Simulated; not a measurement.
# MgO (Fm-3m):V_Mg-V_O, thermodynamic levels from a 54-atom cell, part 2 of 2

Charge states of V_Mg-V_O in MgO (Fm-3m), set against the band edges. Model: a cell of 54 host atoms with 1 Mg and 1 O taken out.

Place-levels on r2SCAN runs: charge-transition levels and formation energies with image-charge correction and potential alignment at the atomic sites.

So far. Step 3 (Placing the levels, r2SCAN): Under r2SCAN the gap is 5.68 eV, (+1/0) -0.01 (outside the gap) (with band filling), (0/−1) 3.03 eV.

## Step 4: The same at the relaxations' own k-points

The relaxations' own energies give the levels at their sampling, for comparison.

levels.relax_mesh.yaml reads:

```yaml
host:
  run: host.relax.run
states: [qm1_M1.relax.run, q0.relax.run, q0_M2.relax.run, qp1_M1.relax.run]
chemical_potentials:
  Mg:
    energy: -1926.408907
    dataset: "<sha256 of the dataset>"
  O:
    energy: -565.983079
    dataset: "<sha256 of the dataset>"
```

Launch:

```console
dft place-levels levels.relax_mesh.yaml -- --threads 4 --pin off --max-ram 7536MiB
```

Numbers of over 12 decimals in the logs are rounded to 6 here.

The program printed:

```text
(+1/0) 0.000 eV above the valence edge (-0.004 eV without the band-filling correction), 5.666 eV under the conduction edge
(0/-1) 2.844 eV above the valence edge, 2.822 eV under the conduction edge
formation energy of charge +1: +10.055 eV with the Fermi level at the valence edge
formation energy of charge 0: +10.055 eV with the Fermi level at the valence edge
formation energy of charge -1: +12.899 eV with the Fermi level at the valence edge
  edges by r2scan, gap 5.666 eV; the host is sampled to repeats of 8.92 Å
[... the lines on each state left out ...]
```

The job ended after 0.12 s (4 threads of Arm Neoverse V2, shared host).

Levels between neighbouring charges, in eV above the valence top:

|  | gap (eV) | (+1/0) | (0/−1) |
| --- | --- | --- | --- |
| one point at (¼, ¼, ¼) | 5.67 | 0.00 | 2.84 |
| a 2×2×2 shifted mesh | 5.68 | -0.01 | 3.03 |

Going from one point at (¼, ¼, ¼) to a 2×2×2 shifted mesh moves the levels that carry no band-filling term by up to 0.19 eV and formation energies against the elements by up to 0.28 eV; band-filling terms, which differ between samplings, are in these energies.

## Step 5: Placing the levels, PBEsol

PBEsol on the same structure is run to see how far the result rests on the functional, though not on the errors that semilocal functionals share; the sampling changes too, to one point at (¼, ¼, ¼), so differences hold both changes.

qm1_M1.pbesol/input.yaml reads:

```yaml
crystal:
  checkpoint: "../qm1_M1.relax.run"
  host: checkpoint
total_charge: -1
basis:
  ecutwfc: 420
  xc_grid: 2
hamiltonian:
  xc: pbesol
kpoints:
  mp_grid: { grid: [1, 1, 1], shift: [0.25, 0.25, 0.25] }
magnetization:
  spin_polarized: true
  initial_magnetization: 1
  spin_locking: { lock_magnetization: hard }
scf:
  occupations: { method: fermi_dirac, width: 0.01 }
  max_iter: 80
output:
  forces: true
  eigenvalues: true
  charged_corrections:
    epsilon: 3.23
    static_epsilon: 10.09
    defect_position: [0.583333, 0.583333, 0.416667]
  eigenstates: { localisation: true }
  populations: true
  efg: {}
checkpoint:
  write: "../qm1_M1.pbesol.run"
  compress: false
  write_wavefunctions: false
  write_every: 100000
```

It took 25 s on 4 threads; peak memory 1.7 GiB; 94 s of CPU time.

levels.pbesol.yaml reads:

```yaml
host:
  run: host.pbesol.run
states: [qm1_M1.pbesol.run, q0.pbesol.run, q0_M2.pbesol.run, qp1_M1.pbesol.run]
geometry_from:
  qm1_M1.pbesol.run: qm1_M1.relax.run
  q0.pbesol.run: q0.relax.run
  q0_M2.pbesol.run: q0_M2.relax.run
  qp1_M1.pbesol.run: qp1_M1.relax.run
chemical_potentials:
  Mg:
    energy: -1912.053531
    dataset: "<sha256 of the dataset>"
  O:
    energy: -558.282649
    dataset: "<sha256 of the dataset>"
```

Launch:

```console
dft place-levels levels.pbesol.yaml -- --threads 4 --pin off --max-ram 7536MiB
```

The program printed:

```text
[...]
(0/-1) 2.574 eV above the valence edge, 2.088 eV under the conduction edge
formation energy of charge +1: +9.420 eV with the Fermi level at the valence edge
formation energy of charge 0: +9.420 eV with the Fermi level at the valence edge
formation energy of charge -1: +11.994 eV with the Fermi level at the valence edge
  edges by pbesol, gap 4.662 eV; the host is sampled to repeats of 8.92 Å
[... the lines on each state left out ...]
```

Wall time 0.21 s (4 threads).

Under PBEsol the gap is 4.66 eV, (+1/0) 0.00 (with band filling), (0/−1) 2.57 eV.

## Step 6: What a wrong or other choice does

In this try the input is made faulty on purpose, to show what that does.

Another version of the file is tried.

levels.try0.yaml is levels.point.yaml with these lines changed:

```diff
-  Mg:
-    energy: -1926.408907
-    dataset: "<sha256 of the dataset>"
-  O:
-    energy: -565.983079
-    dataset: "<sha256 of the dataset>"
+  Mg: -1926.408907
+  O: -565.983079
```

Launch:

```console
dft place-levels levels.try0.yaml -- --threads 4 --pin off --max-ram 7536MiB
```

The program printed:

```text
Error: YAML parse error: error: line 10 column 3: chemical_potentials.O: expected a mapping of `energy` and `dataset` (the content sha256 that the runs behind the energy print of the element's pseudopotential file), got a number
  --> <input>:10:3
   |
 8 |   qp1_M1.point.run: qp1_M1.relax.run
 9 | chemical_potentials:
10 |   Mg: -1926.408907
   |   ^ chemical_potentials.O: expected a mapping of `energy` and `dataset` (the content sha256 that the runs behind the energy print of the element's pseudopotential file), got a number
11 |   O: -565.983079
12 | epsilon: 3.23
   |
```

Run time: 0.01 s. Hardware: 4 threads of Arm Neoverse V2, shared host.

The change: chemical potentials as bare numbers.

No levels were formed: the file was rejected.

## Step 7: Cost and result

Levels between neighbouring charges, in eV above each run's own valence top:

|  | gap (eV) | (+1/0) | (0/−1) | CPU time a state at this stage (restarts are quicker than cold starts) |
| --- | --- | --- | --- | --- |
| r2SCAN, 2×2×2 shifted mesh | 5.68 | -0.01 | 3.03 | 9.6 min |
| PBEsol on r2SCAN structures, (¼, ¼, ¼) | 4.66 | 0.00 | 2.57 | 98 s |

## Step 8: Outcome

* gap of the host: 5.68 eV (r2SCAN)
* level (plus 1/0): 0.01 eV below the valence top (-0.04 eV above the valence top without the band-filling term)
* level (0/minus 1): 3.03 eV above the valence top
* lowest of the charges placed, just above the valence top (0.02 eV): 0
* lowest of the charges placed, just below the conduction bottom (0.02 eV): −1
* lowest formation energy at mid-gap of the charges run, elemental references: 10.15 eV

**Reading.** Of the charges placed (−1, 0 and +1), the lowest changes at 3.03 eV (0/−1) above the valence top, in a gap of 5.68 eV. Charges below −1 were not placed, so these runs say nothing of levels that involve them. States placed: +1 at 1 μB; 0 at 0 μB and 2 μB; −1 at 1 μB. Other spin states or structures, where not listed, weren't placed. The program finds carriers beyond a band edge of the host and adds a band-filling term at charge +1 (-0.03 eV); steps to such a charge show no bound level, and a defect level inside a band would be read the same way. Going from one point at (¼, ¼, ¼) to a 2×2×2 shifted mesh moves the levels that carry no band-filling term by up to 0.19 eV and formation energies against the elements by up to 0.28 eV; band-filling terms, which differ between samplings, are in these energies. The program doubts the alignment of potentials for at least one state, a sign that the cell is small. What this leaves open: the images are only 8.9 Å apart; r2SCAN makes the gap too small and tends to spread out bound carriers; where a gas molecule sets a chemical potential or the host's formation energy, its binding is uncorrected; force components of up to 0.19 eV/Å remain in a run at the final settings.

Computed beside measured:

```
                             quantity  measured           PBEsol           r2SCAN
band gap (least gap of the host) (eV)      7.83  4.66 (-3.17 eV)  5.68 (-2.15 eV)
```

Measured values from arxiv:0908.1581 (2009).

**Verdict.** For the band gap, of the levels listed nearest comes r2SCAN (-2.15 eV, a clear miss) and farthest PBEsol (-3.17 eV, a clear miss). Local and semilocal functionals usually give gaps below the measured ones. Zero-point and thermal motion shift the measured gap.

[Logs are printed without paths, hosts, clocks, repeated set-up lines and the standing remarks that a program may print on its own settings, such as how far it seeks lower states.]

[Hosts, paths, dates, database ids (printed as entryN), source tags and the programs' standing remarks are cut or masked in the printed files.]

[Where a table of states has a column of steps, it counts the stored structures, which are thinned; the runs took as many ionic steps or more.]

[A defect's name tells the site on which it was built; relaxed atoms can leave that site.]

[For some hosts the program warned that the k-mesh of the response run may be too coarse for force constants and the static dielectric constant; such warnings are not shown here.]
